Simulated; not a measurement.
# VH (Fm-3m): phonon inputs changed, part 2 of 2

Which inputs matter for the phonons of VH (Fm-3m), and which break the run?

DFT LDA, scalar-relativistic, plane waves, norm-conserving pseudopotentials.

So far, highest frequency on the path or at a solved wavevector (cm⁻¹): step 3 (response at finite wavevector) 1128.

## 5. Test: a typed displacement of 0.03 Å

The change under test: a typed displacement of 0.03 Å. A short step drowns in force noise and a long one picks up anharmonic terms. Against the base run the input also has finite displacements, to which this key belongs, in place of linear response, in a 2×2×2 supercell.

The input, input.yaml:

```yaml
crystal:
  lattice:
    - [0.0, 1.9342684163, 1.9342684163]
    - [1.9342684163, 0.0, 1.9342684163]
    - [1.9342684163, 1.9342684163, 0.0]
  atoms:
    - { symbol: V, position: [0.0, 0.0, 0.0] }
    - { symbol: H, position: [0.5, 0.5, 0.5] }
kpoints:
  mp_grid: { grid: [16, 16, 16] }
hamiltonian:
  xc: lda
  pseudopotentials: { kind: nc }
scf:
  occupations: { method: methfessel_paxton, width: 0.15 }
output:
  eigenvalues: true
phonons:
  method: fd
  supercell: [2, 2, 2]
  temperatures: { t_max: 1000, t_step: 50 }
  qpath:
    path:
      - [[0.0, 0.0, 0.0], [0.5, 0.0, 0.5], [0.625, 0.25, 0.625]]
      - [[0.375, 0.375, 0.75], [0.0, 0.0, 0.0], [0.5, 0.5, 0.5], [0.5, 0.25, 0.75], [0.5, 0.0, 0.5]]
    npoints: 10
  amplitude: 0.03
```

Started as:

```
$ dft run input.yaml --threads 4 --pin off --max-ram 7168MiB --backend cpu --events-out ev --progress --plain --runs-dir out
```

What it wrote:

```text
[...]
Crystal: 16 atoms, lattice volume = 115.790 Å³
Basis set: ecut = 1142.878222 eV, 10081 PW (Γ)
Bands: 75, of which v1, the nominal top of the filled ones, is band 56 counted from 1 (55 counted from 0)
Symmetry: 384 space group operations
k-points: 29 of 512
[...]
SCF iter   1: F=—  HF=-16186.159682 eV  |F-HF|=—  |Δ(HF+E_count)|=         —  Δρ=3.21e-7  dr2=4.04e-11  ethr=8.93e-12  ⟨swp⟩=3.0  Hψ=5557  notcnv=0
[...]
SCF iter   2: F=-16186.159682 eV  HF=-16186.159682 eV  |F-HF|=1.09e-11  |Δ(HF+E_count)|=  1.64e-11  S|Δr|=    0.00e0  Δρ=1.76e-7  dr2=1.41e-11  ethr=1.00e-12  ⟨swp⟩=3.8  Hψ=5739  notcnv=0
SCF 1 converged in 2 iterations: F = -16186.159682 eV  dr2 = 1.41e-11
Crystal: 2 atoms, lattice volume = 14.474 Å³
Basis set: ecut = 1142.878222 eV, 1243 PW (Γ), exchange–correlation on 64×64×64 points (8 copies of the dense FFT grid, shifted against one another)
Bands: 11, of which v1, the nominal top of the filled ones, is band 7 counted from 1 (6 counted from 0)
Symmetry: 48 space group operations
k-points: 145 of 4096
[...]
SCF iter   2: F=-2023.269960 eV  HF=-2023.269960 eV  |F-HF|=6.82e-12  |Δ(HF+E_count)|=   1.84e-7  S|Δr|=    0.00e0  Δρ=3.05e-7  dr2=8.04e-12  ethr=1.00e-12  ⟨swp⟩=6.9  Hψ=6820  notcnv=0
SCF 2 converged in 2 iterations: F = -2023.269960 eV  dr2 = 8.04e-12
[...]
Symmetry: 8 space group operations
k-points: 59 of 512 (time reversal used)
[...]
SCF iter  12: F=-16186.155149 eV  HF=-16186.155149 eV  |F-HF|=4.37e-11  |Δ(HF+E_count)|=  6.73e-11  S|Δr|=    0.00e0  Δρ=2.27e-7  dr2=5.59e-11  ethr=1.00e-12  ⟨swp⟩=6.9  Hψ=21283  notcnv=0
SCF 3 converged in 12 iterations: F = -16186.155149 eV  dr2 = 5.59e-11
[...]
SCF iter  12: F=-16186.157787 eV  HF=-16186.157787 eV  |F-HF|=4.18e-11  |Δ(HF+E_count)|=  7.28e-12  S|Δr|=    0.00e0  Δρ=1.78e-7  dr2=4.72e-11  ethr=1.00e-12  ⟨swp⟩=7.3  Hψ=21426  notcnv=0
SCF 4 converged in 12 iterations: F = -16186.157787 eV  dr2 = 4.72e-11
the harmonic batch is solved at displacements of 0.015 Å and a dr2 threshold of 1.0e-9 eV too, to whose constants those of the typed 0.03 Å and 1.0e-9 eV are held (scf.occupations.method, Limitations)
SCF iter   1: F=—  HF=-16186.159682 eV  |F-HF|=—  |Δ(HF+E_count)|=         —  Δρ=3.21e-7  dr2=4.04e-11  ethr=8.93e-12  ⟨swp⟩=3.0  Hψ=5557  notcnv=0
SCF iter   2: F=-16186.159682 eV  HF=-16186.159682 eV  |F-HF|=1.09e-11  |Δ(HF+E_count)|=  1.64e-11  S|Δr|=    0.00e0  Δρ=1.76e-7  dr2=1.41e-11  ethr=1.00e-12  ⟨swp⟩=3.8  Hψ=5739  notcnv=0
SCF 5 converged in 2 iterations: F = -16186.159682 eV  dr2 = 1.41e-11
[...]
SCF iter  12: F=-16186.158549 eV  HF=-16186.158549 eV  |F-HF|=5.09e-11  |Δ(HF+E_count)|=  2.00e-11  S|Δr|=    0.00e0  Δρ=1.70e-7  dr2=4.93e-11  ethr=1.00e-12  ⟨swp⟩=7.5  Hψ=16708  notcnv=0
SCF 6 converged in 12 iterations: F = -16186.158549 eV  dr2 = 4.93e-11
[...]
SCF iter  11: F=-16186.159209 eV  HF=-16186.159209 eV  |F-HF|=4.00e-11  |Δ(HF+E_count)|=  1.64e-11  S|Δr|=    0.00e0  Δρ=1.64e-7  dr2=4.47e-11  ethr=1.00e-12  ⟨swp⟩=7.3  Hψ=17175  notcnv=0
SCF 7 converged in 11 iterations: F = -16186.159209 eV  dr2 = 4.47e-11
WARN: the harmonic batch is taken at displacements of 0.015 Å and a dr2 threshold of 1.0e-9 eV from here on, in place of the typed 0.03 Å and 1.0e-9 eV, a step that its levels, its solves or its constants may not bear out (scf.occupations.method, Limitations); of what is allowed (1 % of a squared frequency or a pattern's product, and what the solves leave) the two part by 0.57
SCF converged after 2 iterations
[...]
Free energy (F): -16186.159682 eV
[...]
Internal energy: -16186.148221 eV  (E = F + TS)
E sigma→0 (E₀):  -16186.156817 eV
Entropy (-TS):   -0.011461 eV (-0.716 meV/atom)
Fermi energy:    16.813608 eV
[...]
--- Band table (eV; the first three rows and the last of 29) ---
  k-point 0: bands = [... 52 lower, 16.2645, 16.2645, 16.2645, 16.7240, 16.7240, 16.7240, 18.2801, 18.2801, ... 15 higher]
  k-point 1: bands = [... 52 lower, 16.3578, 16.3578, 16.3578, 16.6375, 16.7732, 16.7732, 18.2175, 18.2175, ... 15 higher]
  k-point 2: bands = [... 52 lower, 16.4479, 16.6318, 16.6318, 16.6318, 16.8864, 16.8864, 17.3341, 17.3341, ... 15 higher]
  k-point 28: bands = [... 52 lower, 15.9353, 15.9353, 15.9353, 15.9353, 17.6040, 17.6040, 17.6040, 17.6040, ... 15 higher]
--- Phonons: 2 displaced members + reference (amplitude 0.015 Å, Σ member SCF iterations 23) ---
  symmetry images taken by strict's conditions (phonons.symmetry_images: auto; settled by no image being taken that strict refuses); asymmetry of the core-correction force 3.6e-14 eV/Å at the most on a site, 2.3e-13 eV/Å summed over every site of the supercell
  ASR residual: 5.649e-4 → 0.000e0 eV/Å²; symmetrization residual: 2.767e-4 eV/Å²
  largest component of a force at the reference: 2.4e-28 eV/Å
  ASR residual per site (eV/Å²): 4.25e-4 5.65e-4
  Γ frequencies (cm⁻¹): 0.00 0.00 0.00 1068.47 1068.47 1068.47
[...]
```

The job ended after 3.5 min (4 threads of Arm Neoverse V2, shared host; peak memory 2 GiB; 14 min of CPU time).

Numbers from this step:

```
atoms in the supercell                                  : 16
sum-rule residual before enforcement                    : 5.65e-4 eV/Å²
highest frequency on the path or at a solved wavevector : 1129 cm⁻¹
mean frequency                                          : 635.3 cm⁻¹
```

Patterns of degenerate modes are one choice out of their space. Modes at Γ, with each element's share of the kinetic energy:

| mode | frequency (cm⁻¹) | symmetry | V % | H % |
| --- | --- | --- | --- | --- |
| 1 | 0.0 | acoustic | 98 | 2 |
| 2 | 0.0 | acoustic | 98 | 2 |
| 3 | 0.0 | acoustic | 98 | 2 |
| 4 | 1068.5 | T1u | 2 | 98 |
| 5 | 1068.5 | T1u | 2 | 98 |
| 6 | 1068.5 | T1u | 2 | 98 |

With finite displacements and a typed displacement of 0.03 Å in place of linear response, the modes at Γ move by up to 0.7 cm⁻¹. The program judged the typed step too long and went on with 0.015 Å, as its log says.

## 6. Test: Fermi-Dirac smearing 0.025 eV

The change under test: Fermi-Dirac smearing 0.025 eV. Smearing changes how the states near the Fermi level or the gap screen a displacement. Against the base run the input also has a 2×2×2 q mesh.

Edit input.yaml of step 5 so:

```diff
@@ -14,3 +14,3 @@
 scf:
-  occupations: { method: methfessel_paxton, width: 0.15 }
+  occupations: { method: fermi_dirac, width: 0.025 }
 output:
@@ -18,4 +18,4 @@
 phonons:
-  method: fd
-  supercell: [2, 2, 2]
+  method: dfpt
+  qmesh: [2, 2, 2]
   temperatures: { t_max: 1000, t_step: 50 }
@@ -26,2 +26 @@
     npoints: 10
-  amplitude: 0.03
```

What it wrote:

```text
[...]
Crystal: 2 atoms, lattice volume = 14.474 Å³
Basis set: ecut = 1142.878222 eV, 1243 PW (Γ), exchange–correlation on 64×64×64 points (8 copies of the dense FFT grid, shifted against one another)
Bands: 11, of which v1, the nominal top of the filled ones, is band 7 counted from 1 (6 counted from 0)
Symmetry: 48 space group operations
k-points: 145 of 4096
[...]
SCF iter   1: F=—  HF=-2023.728419 eV  |F-HF|=—  |Δ(HF+E_count)|=         —  Δρ=1.16e-1  dr2=1.45e0  ethr=3.10e-3  ⟨swp⟩=5.9  Hψ=9778  notcnv=0
[...]
SCF iter   9: F=-2023.271317 eV  HF=-2023.271317 eV  |F-HF|=0.00e0  |Δ(HF+E_count)|=  2.34e-11  Δρ=4.71e-8  dr2=2.28e-13  ethr=1.00e-12  ⟨swp⟩=9.1  Hψ=9258  notcnv=0
SCF 1 converged in 9 iterations: F = -2023.271317 eV  dr2 = 2.28e-13
[...]
SCF iter   1: F=—  HF=-2023.271316 eV  |F-HF|=—  |Δ(HF+E_count)|=         —  Δρ=5.65e-7  dr2=1.67e-11  ethr=6.07e-8  ⟨swp⟩=6.5  Hψ=16405  notcnv=0
eigensolver tolerance schedule: the retry pair's looser diagonalisation over-reported the residual by 508981.16 of it (diagonalisation noise at an unbounded share of the residual, at the tolerance the schedule requests for it); recorded, not acted on — ethr = c·dr2/N_el stays at c = 1.0e-1
[...]
SCF iter   2: F=—  HF=-2023.271317 eV  |F-HF|=—  |Δ(HF+E_count)|=   1.48e-6  Δρ=4.74e-7  dr2=2.03e-11  ethr=1.00e-12  ⟨swp⟩=5.3  Hψ=4736  notcnv=0
SCF iter   3: F=-2023.271317 eV  HF=-2023.271317 eV  |F-HF|=2.05e-12  |Δ(HF+E_count)|=  5.46e-12  Δρ=2.28e-7  dr2=2.96e-12  ethr=1.00e-12  ⟨swp⟩=3.8  Hψ=6070  notcnv=0
SCF 2 converged in 3 iterations: F = -2023.271317 eV  dr2 = 2.96e-12
[...]
SCF converged after 9 iterations
Free energy (F): -2023.271317 eV
[...]
Internal energy: -2023.267426 eV  (E = F + TS)
E sigma→0 (E₀):  -2023.269372 eV
Entropy (-TS):   -0.003892 eV (-1.946 meV/atom)
Fermi energy:    16.818784 eV
[...]
--- Band table (eV; the first three rows and the last of 145) ---
  k-point 0: bands = [... 3 lower, -20.4078, 6.1383, 16.7256, 16.7256, 16.7256, 18.2821, 18.2821, 30.1726]
  k-point 1: bands = [... 3 lower, -20.4115, 6.2680, 16.6390, 16.7747, 16.7747, 18.2403, 18.2403, 29.5102]
  k-point 2: bands = [... 3 lower, -20.4221, 6.6482, 16.3894, 16.8880, 16.8880, 18.1581, 18.1581, 28.1611]
  k-point 144: bands = [... 3 lower, -20.7027, 9.9229, 15.3559, 15.3559, 17.6764, 19.9908, 23.1739, 24.7609]
[...]
ASR residual: 6.481e-4 → 0.000e0 eV/Å²; symmetrization residual: 2.747e-7 eV/Å²
  ASR residual per site (eV/Å²): 6.48e-4 8.32e-6
  Γ frequencies (cm⁻¹): 0.00 0.00 0.00 1067.27 1067.27 1067.27
--- Phonons (arbitrary-q DFPT): 3 irreducible q on the 2×2×2 mesh ---
[...]
interpolated dispersion: 62 rows × 6 modes
[...]
```

The job ended after 38 s (4 threads; peak memory 1.7 GiB).

This step gave:

* sum-rule residual before enforcement: 6.48e-4 eV/Å²
* highest frequency on the path or at a solved wavevector: 1130 cm⁻¹
* mean frequency: 633.5 cm⁻¹
* highest optical mode at the zone centre (no LO-TO term): 1067 cm⁻¹
* lowest optical zone-centre mode: 1067 cm⁻¹
* lowest mode on the q mesh (acoustic modes at Γ apart): 89.33 cm⁻¹
* edges of the widest gap between branches, on path and mesh: 378.6, 1036 cm⁻¹

Frequencies (cm⁻¹) solved at each irreducible wavevector; negative means imaginary. Frequencies by wavevector, by row:

| q in reciprocal lattice units | star | mode 1 | mode 2 | mode 3 | mode 4 | mode 5 | mode 6 |
| --- | --- | --- | --- | --- | --- | --- | --- |
| 0 0 0 | 1 | 0 | 0 | 0 | 1067 | 1067 | 1067 |
| 0 0 -0.5 | 4 | 89.3 | 89.3 | 378.6 | 1036 | 1036 | 1052 |
| 0 -0.5 -0.5 | 3 | 183.3 | 183.3 | 313.5 | 1087 | 1087 | 1130 |

Patterns of degenerate modes are one choice out of their space. Modes at Γ, with each element's share of the kinetic energy:

| mode | frequency (cm⁻¹) | symmetry | V % | H % |
| --- | --- | --- | --- | --- |
| 1 | 0.0 | acoustic | 98 | 2 |
| 2 | 0.0 | acoustic | 98 | 2 |
| 3 | 0.0 | acoustic | 98 | 2 |
| 4 | 1067.3 | T1u | 2 | 98 |
| 5 | 1067.3 | T1u | 2 | 98 |
| 6 | 1067.3 | T1u | 2 | 98 |

With Fermi-Dirac smearing 0.025 eV the modes at Γ move by up to 0.5 cm⁻¹.

## 7. Test: Gaussian smearing 0.3 eV

The change under test: Gaussian smearing 0.3 eV. Smearing changes how the states near the Fermi level or the gap screen a displacement. Against the base run the input also has a 2×2×2 q mesh.

Edit input.yaml of step 6 so:

```diff
@@ -14,3 +14,3 @@
 scf:
-  occupations: { method: fermi_dirac, width: 0.025 }
+  occupations: { method: gaussian, width: 0.3 }
 output:
```

What it wrote:

```text
[...]
Crystal: 2 atoms, lattice volume = 14.474 Å³
Basis set: ecut = 1142.878222 eV, 1243 PW (Γ), exchange–correlation on 64×64×64 points (8 copies of the dense FFT grid, shifted against one another)
Bands: 11, of which v1, the nominal top of the filled ones, is band 7 counted from 1 (6 counted from 0)
Symmetry: 48 space group operations
k-points: 145 of 4096
[...]
SCF iter   1: F=—  HF=-2023.753093 eV  |F-HF|=—  |Δ(HF+E_count)|=         —  Δρ=1.15e-1  dr2=1.44e0  ethr=3.10e-3  ⟨swp⟩=5.4  Hψ=8878  notcnv=0
[...]
SCF iter   8: F=-2023.305829 eV  HF=-2023.305829 eV  |F-HF|=2.73e-12  |Δ(HF+E_count)|=  7.05e-11  Δρ=4.71e-7  dr2=5.70e-12  ethr=1.00e-12  ⟨swp⟩=10.5  Hψ=10609  notcnv=0
SCF 1 converged in 8 iterations: F = -2023.305829 eV  dr2 = 5.70e-12
[...]
SCF iter   3: F=-2023.305829 eV  HF=-2023.305829 eV  |F-HF|=1.14e-12  |Δ(HF+E_count)|=  2.27e-13  Δρ=1.52e-7  dr2=4.85e-13  ethr=1.00e-12  ⟨swp⟩=1.8  Hψ=4040  notcnv=0
SCF 2 converged in 3 iterations: F = -2023.305829 eV  dr2 = 4.85e-13
[...]
SCF converged after 8 iterations
Free energy (F): -2023.305829 eV
[...]
Internal energy: -2023.237330 eV  (E = F + TS)
E sigma→0 (E₀):  -2023.271579 eV
Entropy (-TS):   -0.068499 eV (-34.250 meV/atom)
Fermi energy:    16.804141 eV
[...]
--- Band table (eV; the first three rows and the last of 145) ---
  k-point 0: bands = [... 3 lower, -20.3946, 6.1375, 16.7344, 16.7344, 16.7344, 18.2918, 18.2918, 30.1703]
  k-point 1: bands = [... 3 lower, -20.3983, 6.2672, 16.6477, 16.7836, 16.7836, 18.2500, 18.2500, 29.5081]
  k-point 2: bands = [... 3 lower, -20.4089, 6.6474, 16.3977, 16.8969, 16.8969, 18.1677, 18.1677, 28.1595]
  k-point 144: bands = [... 3 lower, -20.6898, 9.9232, 15.3619, 15.3619, 17.6845, 20.0024, 23.1818, 24.7661]
[...]
ASR residual: 5.551e-4 → 0.000e0 eV/Å²; symmetrization residual: 2.984e-7 eV/Å²
  ASR residual per site (eV/Å²): 5.55e-4 8.32e-5
  Γ frequencies (cm⁻¹): 0.00 0.00 0.00 1066.64 1066.64 1066.64
--- Phonons (arbitrary-q DFPT): 3 irreducible q on the 2×2×2 mesh ---
[...]
interpolated dispersion: 62 rows × 6 modes
[...]
```

Elapsed: 42 s, on 4 threads; peak memory 1.8 GiB.

This step gave:

* sum-rule residual before enforcement: 5.55e-4 eV/Å²
* highest frequency on the path or at a solved wavevector: 1125 cm⁻¹
* mean frequency: 640.1 cm⁻¹
* lowest mode on the q mesh (acoustic modes at Γ apart): 150.1 cm⁻¹
* edges of the widest gap between branches, on path and mesh: 371.1, 1043 cm⁻¹

Frequencies (cm⁻¹) solved at each irreducible wavevector; negative means imaginary. Frequencies by wavevector, by row:

| q in reciprocal lattice units | star | mode 1 | mode 2 | mode 3 | mode 4 | mode 5 | mode 6 |
| --- | --- | --- | --- | --- | --- | --- | --- |
| 0 0 0 | 1 | 0 | 0 | 0 | 1067 | 1067 | 1067 |
| 0 0 -0.5 | 4 | 150.1 | 150.1 | 371.1 | 1043 | 1043 | 1046 |
| 0 -0.5 -0.5 | 3 | 187.6 | 187.6 | 297.6 | 1084 | 1084 | 1124 |

Patterns of degenerate modes are one choice out of their space. The modes at Γ (shares of kinetic energy by element, %):

| mode | frequency (cm⁻¹) | symmetry | V % | H % |
| --- | --- | --- | --- | --- |
| 1 | 0.0 | acoustic | 98 | 2 |
| 2 | 0.0 | acoustic | 98 | 2 |
| 3 | 0.0 | acoustic | 98 | 2 |
| 4 | 1066.6 | T1u | 2 | 98 |
| 5 | 1066.6 | T1u | 2 | 98 |
| 6 | 1066.6 | T1u | 2 | 98 |

With Gaussian smearing 0.3 eV the modes at Γ move by up to 1.1 cm⁻¹.

## 8. Outcome

* highest optical mode at the zone centre (no LO-TO term), base: 1068 cm⁻¹
* lowest optical zone-centre mode, base: 1068 cm⁻¹
* highest optical mode at the zone centre (no LO-TO term), a typed displacement of 0.03 Å: 1068 cm⁻¹
* lowest optical zone-centre mode, a typed displacement of 0.03 Å: 1068 cm⁻¹
* highest optical mode at the zone centre (no LO-TO term), Fermi-Dirac smearing 0.025 eV: 1067 cm⁻¹
* lowest optical zone-centre mode, Fermi-Dirac smearing 0.025 eV: 1067 cm⁻¹
* highest optical mode at the zone centre (no LO-TO term), Gaussian smearing 0.3 eV: 1067 cm⁻¹
* lowest optical zone-centre mode, Gaussian smearing 0.3 eV: 1067 cm⁻¹

Of the tests that ran, the largest move (58.6 cm⁻¹) comes with one atom moved. With one atom moved the modes at Γ move by up to 58.6 cm⁻¹, and the result is not to be trusted. With finite displacements and a typed displacement of 0.03 Å in place of linear response, the modes at Γ move by up to 0.7 cm⁻¹. The program judged the typed step too long and went on with 0.015 Å, as its log says. With Fermi-Dirac smearing 0.025 eV the modes at Γ move by up to 0.5 cm⁻¹. With Gaussian smearing 0.3 eV the modes at Γ move by up to 1.1 cm⁻¹. With no gap, or one that is small against the smearing, the frequencies hang on the k mesh and the smearing, most of all near Kohn anomalies. The phonon runs are without spin polarisation, although V often carries a moment. A phonon run warned that its eigensolver left some bands unconverged in a pass. These are harmonic frequencies at zero temperature: anharmonic shifts, linewidths and thermal expansion are left out.

[Logs are printed without paths, hosts, clocks, repeated set-up lines and the standing remarks that a program may print on its own settings, such as how far it seeks lower states.]

[Hosts, paths, dates, database ids (printed as entryN), source tags and the programs' standing remarks are cut or masked in the printed files.]
